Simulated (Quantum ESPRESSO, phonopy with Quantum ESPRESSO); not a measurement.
# CaSe (Fm-3m): phonons against volume

Aim: how the vibrations of CaSe shift with volume, and the expansion that follows.

Measurements to reproduce:
- heat capacity C_P per formula unit 48.1 J/mol/K near room temperature (given in “High-Throughput Prediction of Finite-Temperature Properties using the Quasi-Harmonic Approximation”, 2016, arXiv:1603.06924)

Main program and level: Quantum ESPRESSO 7.5; DFT PBE, scalar-relativistic, plane waves, GBRV ultrasoft pseudopotentials.

Report form: the programs' logs are mostly left out.

The database entry behind the starting cell differs from later determinations by our own check (0.1 to 0.3 % short, probably kX units), so it need not match the best structure at ambient conditions.

**1. Set-up**

Symmetry: Fm-3m, No. 225, cubic system. The conventional cell has a = 5.912 Å, b = 5.912 Å, c = 5.912 Å, α = 90.00°, β = 90.00°, γ = 90.00°. Nearest to Ca lie 6 Se at 2.96 Å. Nearest to Se lie 6 Ca at 2.96 Å. Farther neighbours and most contacts between anions are not listed.

Structure file:

```cif
data_structure
_symmetry_space_group_name_H-M 'Fm-3m'
_symmetry_Int_Tables_number 225
_cell_length_a 5.9120
_cell_length_b 5.9120
_cell_length_c 5.9120
_cell_angle_alpha 90.000
_cell_angle_beta 90.000
_cell_angle_gamma 90.000
_cell_volume 206.63
loop_
_atom_site_label
_atom_site_type_symbol
_atom_site_symmetry_multiplicity
_atom_site_Wyckoff_symbol
_atom_site_fract_x
_atom_site_fract_y
_atom_site_fract_z
_atom_site_occupancy
Ca1 Ca 4 a 0.00000 0.00000 0.00000 1
Se1 Se 4 b 0.50000 0.00000 0.00000 1
```

**2. Probe on a coarse mesh**

A cheap single point shows whether the cell is a metal or an insulator and how far it is from rest; that sets the k-mesh and the occupations of what follows.

File probe.in:

```
 &control
    calculation='scf',
    prefix='x',
    outdir='./tmp',
    pseudo_dir='./pseudo',
    tprnfor=.true.,
    tstress=.true.,
    verbosity='high',
 /
 &system
    ibrav=0,
    nat=2,
    ntyp=2,
    ecutwfc=40.0,
    ecutrho=240.0,
    occupations='smearing',
    smearing='gaussian',
    degauss=0.01,
 /
 &electrons
    conv_thr=1.0d-07,
    mixing_beta=0.7,
    electron_maxstep=100,
 /
ATOMIC_SPECIES
 Ca     40.0780  Ca.upf
 Se     78.9710  Se.upf
CELL_PARAMETERS angstrom
     0.000000000    2.956000000    2.956000000
     2.956000000    0.000000000    2.956000000
     2.956000000    2.956000000    0.000000000
ATOMIC_POSITIONS crystal
 Ca     0.000000000   0.000000000   0.000000000
 Se     0.500000000   0.500000000   0.500000000
K_POINTS automatic
 6 6 6 0 0 0
```

Started as:

```bash
$ OMP_NUM_THREADS=1 mpirun -n 4 pw.x -nk 4 -in probe.in > probe.out
```

It took 2.4 s on 4 MPI ranks of Arm Neoverse V2, shared host.

Numbers from this step:

```
volume per atom   : 25.83 Å³
pressure          : 1.154 GPa
gap on the k-mesh : 2.024 eV
```

The start is under 1.2 GPa at this level and looks like an insulator or semiconductor on this mesh.

**3. Finding the static equilibrium**

Phonons are second derivatives about a minimum, so cell and atoms are relaxed first, inside the symmetry of the start.

File relax.in:

```
 &control
    calculation='vc-relax',
    prefix='x',
    outdir='./tmp',
    pseudo_dir='./pseudo',
    tprnfor=.true.,
    tstress=.true.,
    forc_conv_thr=2.0d-05,
    etot_conv_thr=1.0d-07,
    nstep=40,
 /
 &system
    ibrav=0,
    nat=2,
    ntyp=2,
    ecutwfc=40.0,
    ecutrho=240.0,
    occupations='fixed',
    nbnd=10,
 /
 &electrons
    conv_thr=1.0d-11,
    mixing_beta=0.7,
    electron_maxstep=100,
 /
 &ions
 /
 &cell
    press_conv_thr=0.1,
 /
ATOMIC_SPECIES
 Ca     40.0780  Ca.upf
 Se     78.9710  Se.upf
CELL_PARAMETERS angstrom
     0.000000000    2.956000000    2.956000000
     2.956000000    0.000000000    2.956000000
     2.956000000    2.956000000    0.000000000
ATOMIC_POSITIONS crystal
 Ca     0.000000000   0.000000000   0.000000000
 Se     0.500000000   0.500000000   0.500000000
K_POINTS automatic
 8 8 8 0 0 0
```

Started as:

```bash
$ OMP_NUM_THREADS=1 mpirun -n 4 pw.x -nk 4 -in relax.in > relax.out
```

Wall time 18 s (4 MPI ranks).

Step by step:

| step | energy less that of the first step (eV) | largest force (eV/Å) | volume (Å³) |
| --- | --- | --- | --- |
| 1 | 0.0000 | 0.0000 | 51.66 |
| 2 | -0.0019 | 0.0000 | 51.96 |
| 3 | -0.0033 | 0.0000 | 52.30 |
| 4 | -0.0042 | 0.0000 | 52.80 |
| 5 | -0.0042 | 0.0000 | 52.85 |
| 6 | -0.0042 | 0.0000 | 52.85 |
| 7 | -0.0044 | 0.0000 | 52.85 |

| conventional cell, symmetrised | before | after | change |
| --- | --- | --- | --- |
| a (Å) | 5.912 | 5.957 | +0.8 % |
| b (Å) | 5.912 | 5.957 | +0.8 % |
| c (Å) | 5.912 | 5.957 | +0.8 % |
| volume (Å³/atom) | 25.83 | 26.43 | +2.3 % |

Final coordinates:

```
CELL_PARAMETERS angstrom
0.00000 2.97861 2.97861
2.97861 0.00000 2.97861
2.97861 2.97861 0.00000
ATOMIC_POSITIONS crystal
Ca 0.00000 0.00000 0.00000
Se 0.50000 0.50000 0.50000
```

This step gave:

```
volume per atom   : 26.43 Å³
pressure          : 0.001 GPa
gap on the k-mesh : 2.077 eV
```

After the last step pw.x solved the final cell once more on a basis chosen for it, which moves the energy without moving the atoms.

**4. Ground state at this cell**

A tight ground state at this cell gives the energy of this member; its pressure is the stress at this cutoff, which can carry an offset from the finite basis.

File scf.in:

```
 &control
    calculation='scf',
    prefix='x',
    outdir='./tmp',
    pseudo_dir='./pseudo',
    tprnfor=.true.,
    tstress=.true.,
 /
 &system
    ibrav=0,
    nat=2,
    ntyp=2,
    ecutwfc=40.0,
    ecutrho=240.0,
    occupations='fixed',
    nbnd=10,
 /
 &electrons
    conv_thr=1.0d-12,
    mixing_beta=0.7,
    electron_maxstep=100,
 /
ATOMIC_SPECIES
 Ca     40.0780  Ca.upf
 Se     78.9710  Se.upf
CELL_PARAMETERS angstrom
     0.000000000    2.978605990    2.978605990
     2.978605990    0.000000000    2.978605990
     2.978605990    2.978605990    0.000000000
ATOMIC_POSITIONS crystal
 Ca     0.000000000   0.000000000   0.000000000
 Se     0.500000000   0.500000000   0.500000000
K_POINTS automatic
 8 8 8 0 0 0
```

Started as:

```bash
$ OMP_NUM_THREADS=1 mpirun -n 4 pw.x -nk 4 -in scf.in > scf.out
```

It took 4.9 s on 4 MPI ranks.

On a basis chosen for the relaxed cell the pressure is 0.001 GPa, small enough for phonons.

**5. Zone-centre response**

In a polar crystal the Born charges and ε∞ give the long-range dipole term that a finite supercell misses. They are those of this k-mesh and were not tested on a denser one; where the gap is small they converge slowly, and the LO modes with them.

File ph.in:

```
phonons
 &inputph
    prefix='x',
    outdir='./tmp',
    fildyn='x.dyn',
    tr2_ph=1.0d-18,
    epsil=.true.,
 /
0.000000000 0.000000000 0.000000000
```

scf.in is that of step 4.

Started as:

```bash
$ OMP_NUM_THREADS=1 mpirun -n 4 ph.x -nk 4 -in ph.in > ph.out
```

Run time: 80 s. Hardware: 4 MPI ranks.

This step gave:

* Γ frequencies: -3.34, -3.34, -3.34, 169.3, 169.3, 169.3 cm⁻¹ (negative: imaginary)
* Γ symmetry: T_1u G_15 G_4- I, T_1u G_15 G_4- I, T_1u G_15 G_4- I, T_1u G_15 G_4- I, T_1u G_15 G_4- I, T_1u G_15 G_4- I

ε∞:

```
5.66 0.00 0.00
0.00 5.66 0.00
0.00 0.00 5.66
```

Born charge (rows field, columns displacement), before the sum rule (e), principal values of the symmetric part by kind of site:

| atom | atoms with these values | low | middle | high | mean |
| --- | --- | --- | --- | --- | --- |
| Ca1 | 1 | 2.38 | 2.38 | 2.38 | 2.38 |
| Se2 | 1 | -2.38 | -2.38 | -2.38 | -2.38 |

In full for Ca1:

```
2.38 0.00 0.00
0.00 2.38 0.00
0.00 0.00 2.38
```

The Born charges sum to zero within 0.0054 e; the rest is removed before use. Acoustic frequencies in this log differ from zero by the error of the sum rule, which ph.x does not impose.

**6. A displaced supercell**

One atom (for the harmonic constants) or a pair of atoms (for the cubic ones) is moved by a few hundredths of an ångström; the forces on all atoms give a column of force constants. The threshold is tight because the forces are small.

System of this step: CaSe. The structure is orthorhombic, space group Imm2 (No. 44). The conventional cell has a = 8.425 Å, b = 11.914 Å, c = 8.425 Å, α = 90.00°, β = 90.00°, γ = 90.00°. Nearest to Ca lie 6 Se at 2.98 Å. Ca has 6 Se at 2.98 to 2.99 Å nearest. Ca has 6 Se at 2.96 to 2.98 Å nearest. Nearest to Se lie 6 Ca at 2.96 to 2.99 Å. Nearest to Se lie 6 Ca at 2.98 Å. Farther neighbours and most contacts between anions are not listed.

File disp-00002.in:

```
 &control
    calculation='scf',
    prefix='x',
    outdir='./tmp',
    pseudo_dir='./pseudo',
    tprnfor=.true.,
    disk_io='none',
 /
 &system
    ibrav=0,
    nat=16,
    ntyp=2,
    ecutwfc=40.0,
    ecutrho=240.0,
    occupations='fixed',
    nbnd=66,
 /
 &electrons
    conv_thr=1.0d-11,
    mixing_beta=0.7,
    electron_maxstep=100,
 /
ATOMIC_SPECIES
 Ca     40.0780  Ca.upf
 Se     78.9710  Se.upf
CELL_PARAMETERS angstrom
     0.000000000    5.957211980    5.957211980
     5.957211980    0.000000000    5.957211980
     5.957211980    5.957211980    0.000000000
ATOMIC_POSITIONS crystal
 Ca     0.000000000   0.000000000   0.000000000
 Ca     0.500000000   0.000000000   0.000000000
 Ca     0.000000000   0.500000000   0.000000000
 Ca     0.500000000   0.500000000   0.000000000
 Ca     0.000000000   0.000000000   0.500000000
 Ca     0.500000000   0.000000000   0.500000000
 Ca     0.000000000   0.500000000   0.500000000
 Ca     0.500000000   0.500000000   0.500000000
 Se     0.252373952   0.250000000   0.250000000
 Se     0.750000000   0.250000000   0.250000000
 Se     0.250000000   0.750000000   0.250000000
 Se     0.750000000   0.750000000   0.250000000
 Se     0.250000000   0.250000000   0.750000000
 Se     0.750000000   0.250000000   0.750000000
 Se     0.250000000   0.750000000   0.750000000
 Se     0.750000000   0.750000000   0.750000000
K_POINTS automatic
 3 3 3 0 0 0
```

Started as:

```bash
$ OMP_NUM_THREADS=1 mpirun -n 2 pw.x -nk 2 -in disp-00002.in > disp-00002.out
```

The job ended after 2.9 min (2 MPI ranks).

Numbers from this step:

- gap on the k-mesh: 2.076 eV

Force by atom:

| atom | x (eV/Å) | y (eV/Å) | z (eV/Å) | size |
| --- | --- | --- | --- | --- |
| Ca1 | 0.0000 | 0.0001 | 0.0001 | 0.0001 |
| Ca2 | 0.0000 | 0.0019 | 0.0019 | 0.0027 |
| Ca3 | 0.0000 | 0.0152 | 0.0019 | 0.0153 |
| Ca4 | 0.0000 | 0.0018 | 0.0167 | 0.0168 |
| Ca5 | 0.0000 | 0.0019 | 0.0152 | 0.0153 |
| Ca6 | 0.0000 | 0.0167 | 0.0018 | 0.0168 |
| Ca7 | 0.0000 | 0.0019 | 0.0019 | 0.0027 |
| Ca8 | 0.0000 | 0.0001 | 0.0001 | 0.0001 |
| Se9 | 0.0000 | -0.0630 | -0.0630 | 0.0891 |
| Se10 | 0.0000 | 0.0123 | 0.0123 | 0.0174 |
| Se11 | 0.0072 | -0.0009 | 0.0050 | 0.0089 |
| Se12 | -0.0072 | 0.0050 | -0.0009 | 0.0089 |
| Se13 | 0.0072 | 0.0050 | -0.0009 | 0.0089 |
| Se14 | -0.0072 | -0.0009 | 0.0050 | 0.0089 |
| Se15 | 0.0000 | -0.0022 | -0.0022 | 0.0031 |
| Se16 | 0.0000 | 0.0051 | 0.0051 | 0.0073 |

At this level the gap is 2.08 eV on the k-mesh of the self-consistent run, which can miss the band edges.

**7. Forces on a displaced cell**

disp-00001.in, as its differences from disp-00002.in of step 6:

```diff
@@ -30,3 +30,3 @@
 ATOMIC_POSITIONS crystal
- Ca     0.000000000   0.000000000   0.000000000
+ Ca     0.002373952   0.000000000   0.000000000
  Ca     0.500000000   0.000000000   0.000000000
@@ -38,3 +38,3 @@
  Ca     0.500000000   0.500000000   0.500000000
- Se     0.252373952   0.250000000   0.250000000
+ Se     0.250000000   0.250000000   0.250000000
  Se     0.750000000   0.250000000   0.250000000
```

Started as:

```bash
$ OMP_NUM_THREADS=1 mpirun -n 2 pw.x -nk 2 -in disp-00001.in > disp-00001.out
```

The job ended after 3.3 min (2 MPI ranks).

**8. Phonons, V/V0 1**

This step: DFT PBE, scalar-relativistic, plane waves, GBRV ultrasoft pseudopotentials (phonopy with Quantum ESPRESSO 4.10.0 / 7.5).

The job ended after 3.4 min (4 threads; 12 min of CPU time).

Numbers from this step:

```
point group                              : m-3m
highest frequency                        : 252.4 cm⁻¹
Debye temperature from the second moment : 281 K
lowest frequency on the path             : 0 cm⁻¹
zero-point energy                        : 0.05356 eV/cell
Γ frequencies                            : 0, 0, 0, 169.1, 169.1, 169.1 cm⁻¹ (negative: imaginary)
```

Phonopy, LO-TO term from ph.x's tensors. The phonon branches at the labelled points (cm⁻¹):

| point | branch 1 | branch 2 | branch 3 | branch 4 | branch 5 | branch 6 |
| --- | --- | --- | --- | --- | --- | --- |
| Γ | 0 | 0 | 0 | 169 | 169 | 252 |
| halfway | 67 | 67 | 126 | 178 | 178 | 210 |
| X | 81 | 81 | 121 | 174 | 174 | 185 |
| halfway | 84 | 95 | 119 | 171 | 178 | 186 |
| U | 92 | 113 | 120 | 162 | 188 | 189 |
| jump to K | 92 | 113 | 120 | 162 | 188 | 189 |
| halfway | 77 | 96 | 123 | 142 | 183 | 235 |
| Γ | 0 | 0 | 0 | 169 | 169 | 252 |
| halfway | 76 | 76 | 108 | 160 | 160 | 250 |
| L | 114 | 114 | 145 | 145 | 154 | 247 |
| halfway | 106 | 108 | 136 | 154 | 171 | 220 |
| W | 105 | 105 | 121 | 166 | 186 | 186 |
| halfway | 90 | 101 | 117 | 171 | 179 | 186 |
| X | 81 | 81 | 121 | 174 | 174 | 185 |

Harmonic. Thermo, by row:

| T (K) | F_vib (meV/atom) | S (J/mol-atom/K) | C_V (J/mol-atom/K) |
| --- | --- | --- | --- |
| 0 | 26.78 | 0 | 0 |
| 50 | 26.31 | 3.455 | 8.21 |
| 100 | 22.19 | 12.49 | 17.53 |
| 150 | 13.6 | 20.38 | 21.11 |
| 200 | 1.34 | 26.69 | 22.66 |
| 250 | -13.87 | 31.84 | 23.44 |
| 300 | -31.52 | 36.16 | 23.88 |
| 350 | -51.24 | 39.86 | 24.15 |
| 400 | -72.75 | 43.1 | 24.33 |
| 450 | -95.84 | 45.97 | 24.46 |
| 500 | -120.3 | 48.55 | 24.55 |
| 550 | -146.1 | 50.9 | 24.61 |
| 600 | -173.1 | 53.04 | 24.67 |
| 650 | -201.1 | 55.02 | 24.71 |
| 700 | -230.1 | 56.85 | 24.74 |
| 750 | -260 | 58.56 | 24.76 |
| 800 | -290.7 | 60.16 | 24.78 |
| 850 | -322.3 | 61.66 | 24.8 |
| 900 | -354.6 | 63.08 | 24.82 |
| 950 | -387.7 | 64.42 | 24.83 |
| 1000 | -421.4 | 65.69 | 24.84 |

The modes has structure finer than the step of the table below, so its rows give means over 10 cm⁻¹, whole bins alone (the curve runs from -10 to 270 cm⁻¹). Peaks (cm⁻¹: height): Ca 102.6: 0.0112, 176.5: 0.0442, 211.7: 0.0173, 222.3: 0.0173, 232.9: 0.0181, 239.9: 0.0163; Se 111.4: 0.0603, 132.5: 0.0338.

Phonopy on the run's constants, 17x17x17 mesh, Gaussian sigma 2.0 cm⁻¹. Modes against wavenumber; means over each step; values in 1/cm⁻¹/cell:

| wavenumber (cm⁻¹) | Ca | Se |
| --- | --- | --- |
| 0 | 1.9e-5 | 4.0e-5 |
| 10 | 5.1e-6 | 1.1e-5 |
| 20 | 2.0e-4 | 4.0e-4 |
| 30 | 4.5e-4 | 9.3e-4 |
| 40 | 6.3e-4 | 0.00136 |
| 50 | 0.00140 | 0.00314 |
| 60 | 0.00197 | 0.00471 |
| 70 | 0.00336 | 0.00862 |
| 80 | 0.00730 | 0.0197 |
| 90 | 0.0106 | 0.0310 |
| 100 | 0.0105 | 0.0378 |
| 110 | 0.00831 | 0.0521 |
| 120 | 0.00519 | 0.0245 |
| 130 | 0.00932 | 0.0296 |
| 140 | 0.0135 | 0.0209 |
| 150 | 0.0238 | 0.0125 |
| 160 | 0.0319 | 0.0130 |
| 170 | 0.0377 | 0.0140 |
| 180 | 0.0395 | 0.0133 |
| 190 | 0.0201 | 0.00438 |
| 200 | 0.0130 | 0.00101 |
| 210 | 0.0136 | 8.2e-4 |
| 220 | 0.0138 | 0.00101 |
| 230 | 0.0138 | 0.00145 |
| 240 | 0.0137 | 0.00207 |
| 250 | 0.00625 | 0.00156 |
| 260 | 4.1e-5 | 1.9e-5 |

No LO-TO term. The modes at Γ (shares of kinetic energy by element, %):

| mode | frequency (cm⁻¹) | symmetry | Ca % | Se % |
| --- | --- | --- | --- | --- |
| 1 | 0.0 | T1u | 34 | 66 |
| 2 | 0.0 | T1u | 34 | 66 |
| 3 | 0.0 | T1u | 34 | 66 |
| 4 | 169.1 | T1u | 66 | 34 |
| 5 | 169.1 | T1u | 66 | 34 |
| 6 | 169.1 | T1u | 66 | 34 |

Displacements in mode 6 (169.1 cm⁻¹), the largest set to 1:
```
Ca1  0.00  0.00  1.00
Se2  0.00  0.00 -0.51
```

No mode is imaginary beyond numerical noise along the path.

The time given is that of the 2 pw.x runs on displaced cells behind this step.

**9. Ground state at this cell, V/V0 1.015**

This step: DFT PBE, scalar-relativistic, plane waves, GBRV ultrasoft pseudopotentials (Quantum ESPRESSO 7.5).

System of this step: CaSe. The structure is cubic, space group Fm-3m (No. 225). The conventional cell has a = 5.987 Å, b = 5.987 Å, c = 5.987 Å, α = 90.00°, β = 90.00°, γ = 90.00°. Nearest to Ca lie 6 Se at 2.99 Å. Se has 6 Ca at 2.99 Å nearest. Farther neighbours and most contacts between anions are not listed.

Changes to scf.in since step 5:

```diff
@@ -26,5 +26,5 @@
 CELL_PARAMETERS angstrom
-     0.000000000    2.978605990    2.978605990
-     2.978605990    0.000000000    2.978605990
-     2.978605990    2.978605990    0.000000000
+     0.000000000    2.993425169    2.993425169
+     2.993425169    0.000000000    2.993425169
+     2.993425169    2.993425169    0.000000000
 ATOMIC_POSITIONS crystal
```

Started as:

```bash
$ OMP_NUM_THREADS=1 mpirun -n 4 pw.x -nk 4 -in scf.in > scf.out
```

It took 4.8 s on 4 MPI ranks.

At this level the gap is 2.11 eV on the k-mesh of the self-consistent run, which can miss the band edges.

**10. Born charges and dielectric tensor**

ph.in is that of step 5.

scf.in is that of step 9.

Started as:

```bash
$ OMP_NUM_THREADS=1 mpirun -n 4 ph.x -nk 4 -in ph.in > ph.out
```

Wall time 80 s (4 MPI ranks); 5.4 min of CPU time.

The Born charges sum to zero within 0.0053 e; the rest is removed before use. Acoustic frequencies in this log differ from zero by the error of the sum rule, which ph.x does not impose.

**11. A displaced supercell**

System of this step: CaSe. It takes space group Imm2 (No. 44, orthorhombic). The conventional cell has a = 8.467 Å, b = 11.974 Å, c = 8.467 Å, α = 90.00°, β = 90.00°, γ = 90.00°. Nearest to Ca lie 6 Se at 2.98 to 3.01 Å. Nearest to Ca lie 6 Se at 2.99 Å. Ca has 6 Se at 2.99 Å nearest. Nearest to Se lie 6 Ca at 2.99 Å. Farther neighbours and most contacts between anions are not listed.

Changes to disp-00001.in since step 7:

```diff
@@ -26,7 +26,7 @@
 CELL_PARAMETERS angstrom
-     0.000000000    5.957211980    5.957211980
-     5.957211980    0.000000000    5.957211980
-     5.957211980    5.957211980    0.000000000
+     0.000000000    5.986850338    5.986850338
+     5.986850338    0.000000000    5.986850338
+     5.986850338    5.986850338    0.000000000
 ATOMIC_POSITIONS crystal
- Ca     0.002373952   0.000000000   0.000000000
+ Ca     0.002362200   0.000000000   0.000000000
  Ca     0.500000000   0.000000000   0.000000000
```

Started as:

```bash
$ OMP_NUM_THREADS=1 mpirun -n 2 pw.x -nk 2 -in disp-00001.in > disp-00001.out
```

It took 3.3 min on 2 MPI ranks.

**12. Lattice dynamics at this volume, V/V0 1.015**

This step: DFT PBE, scalar-relativistic, plane waves, GBRV ultrasoft pseudopotentials (phonopy with Quantum ESPRESSO 4.10.0 / 7.5).

It took 3.3 min on 4 threads; 13 min of CPU time.

No mode is imaginary beyond numerical noise along the path. The highest zone-centre mode (no LO–TO term) moved by -3.4 % for a volume change of +1.5 %.

The time given is that of the 2 pw.x runs on displaced cells behind this step.

**13. Ground state at this cell, V/V0 0.985**

This step: DFT PBE, scalar-relativistic, plane waves, GBRV ultrasoft pseudopotentials (Quantum ESPRESSO 7.5).

System of this step: CaSe. The structure is cubic, space group Fm-3m (No. 225). Conventional cell: a = 5.927 Å, b = 5.927 Å, c = 5.927 Å, α = 90.00°, β = 90.00°, γ = 90.00°. Ca has 6 Se at 2.96 Å nearest. Nearest to Se lie 6 Ca at 2.96 Å. Farther neighbours and most contacts between anions are not listed.

Changes to scf.in since step 10:

```diff
@@ -26,5 +26,5 @@
 CELL_PARAMETERS angstrom
-     0.000000000    2.993425169    2.993425169
-     2.993425169    0.000000000    2.993425169
-     2.993425169    2.993425169    0.000000000
+     0.000000000    2.963637868    2.963637868
+     2.963637868    0.000000000    2.963637868
+     2.963637868    2.963637868    0.000000000
 ATOMIC_POSITIONS crystal
```

Started as:

```bash
$ OMP_NUM_THREADS=1 mpirun -n 4 pw.x -nk 4 -in scf.in > scf.out
```

Wall time 4 s (4 MPI ranks).

The run ends at a pressure of 0.75 GPa.

**14. Zone-centre response**

ph.in is that of step 10.

scf.in is that of step 13.

Started as:

```bash
$ OMP_NUM_THREADS=1 mpirun -n 4 ph.x -nk 4 -in ph.in > ph.out
```

It took 51 s on 4 MPI ranks; 3.4 min of CPU time.

The Born charges sum to zero within 0.0056 e; the rest is removed before use. Acoustic frequencies in this log differ from zero by the error of the sum rule, which ph.x does not impose.

**15. Forces on a displaced cell**

System of this step: CaSe. It takes space group Imm2 (No. 44, orthorhombic). The conventional cell has a = 8.382 Å, b = 11.855 Å, c = 8.382 Å, α = 90.00°, β = 90.00°, γ = 90.00°. Ca has 6 Se at 2.95 to 2.98 Å nearest. Nearest to Ca lie 6 Se at 2.96 Å. Ca has 6 Se at 2.96 Å nearest. Nearest to Se lie 6 Ca at 2.96 Å. Farther neighbours and most contacts between anions are not listed.

Changes to disp-00001.in since step 11:

```diff
@@ -26,7 +26,7 @@
 CELL_PARAMETERS angstrom
-     0.000000000    5.986850338    5.986850338
-     5.986850338    0.000000000    5.986850338
-     5.986850338    5.986850338    0.000000000
+     0.000000000    5.927275736    5.927275736
+     5.927275736    0.000000000    5.927275736
+     5.927275736    5.927275736    0.000000000
 ATOMIC_POSITIONS crystal
- Ca     0.002362200   0.000000000   0.000000000
+ Ca     0.002385942   0.000000000   0.000000000
  Ca     0.500000000   0.000000000   0.000000000
```

Started as:

```bash
$ OMP_NUM_THREADS=1 mpirun -n 2 pw.x -nk 2 -in disp-00001.in > disp-00001.out
```

The job ended after 2.5 min (2 MPI ranks; 5 min of CPU time).

**16. Phonons, V/V0 0.985**

This step: DFT PBE, scalar-relativistic, plane waves, GBRV ultrasoft pseudopotentials (phonopy with Quantum ESPRESSO 4.10.0 / 7.5).

The job ended after 2.5 min (4 threads; 9.6 min of CPU time).

No mode is imaginary beyond numerical noise along the path. The highest zone-centre mode (no LO–TO term) moved by +3.5 % for a volume change of -1.5 %.

The time given is that of the 2 pw.x runs on displaced cells behind this step.

[end of part 1 of 2]

[Logs are printed without paths, hosts, clocks, repeated set-up lines and the standing remarks that a program may print on its own settings, such as how far it seeks lower states.]

[Hosts, paths, dates, database ids (printed as entryN), source tags and the programs' standing remarks are cut or masked in the printed files.]

[A step with changed settings may run another functional than the one named; its input shows which.]

[Of the runs on displaced cells, only some may be shown.]
